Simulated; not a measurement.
# Calculated records

```
VOF2 (model structure) sheet: optical absorption
1.0
     4.84377   -0.35427    0.00000
     2.08712    2.22804    0.00000
     0.00000    0.00000   17.47000
V F O
1 2 1
Direct
  0.93357 0.56643 0.50000
  0.99899 0.00101 0.42919
  0.99899 0.00101 0.57081
  0.50195 0.99805 0.50000
# method: DFT, PBE+U, plane-wave PAW, default files, scalar-relativistic, independent-particle optical response without local fields (and 2 further levels or steps)
# program: unnamed code
# settings of one run: response mesh 20×20×1, line width 0.15 eV, cutoff 420 eV, Gaussian occupations, smearing width 0.02 eV, geometry relaxed, collinear spin, starting moments 2 0 0 0 μB
# cost: 3 runs, 5.7 min in all on 4 threads of Intel Xeon 6975P-C (Granite Rapids), shared host (the runs of this entry)
# notes: The run is spin-polarised, with a total moment of 1.00 μB a cell (absolute 1.35). Values taken over the cell’s volume include its vacuum. The program’s warnings: optics gap not shown off mesh. Excitons and phonon-assisted transitions are missing, and so are local fields. The magnetic state comes from one start and need not be the lowest.
# gap on the path: 2.54 eV
# static polarisability along x: 1.30 Å
# onset (0.5 % absorbance, or the direct gap if higher): 3.46 eV
# strongest absorbance peak: 5.46 eV
# peak absorbance: 7.57 %
```

[Logs are printed without paths, hosts, clocks, repeated set-up lines and the standing remarks that a program may print on its own settings, such as how far it seeks lower states.]

[Hosts, paths, dates, database ids (printed as entryN), source tags and the programs' standing remarks are cut or masked in the printed files.]
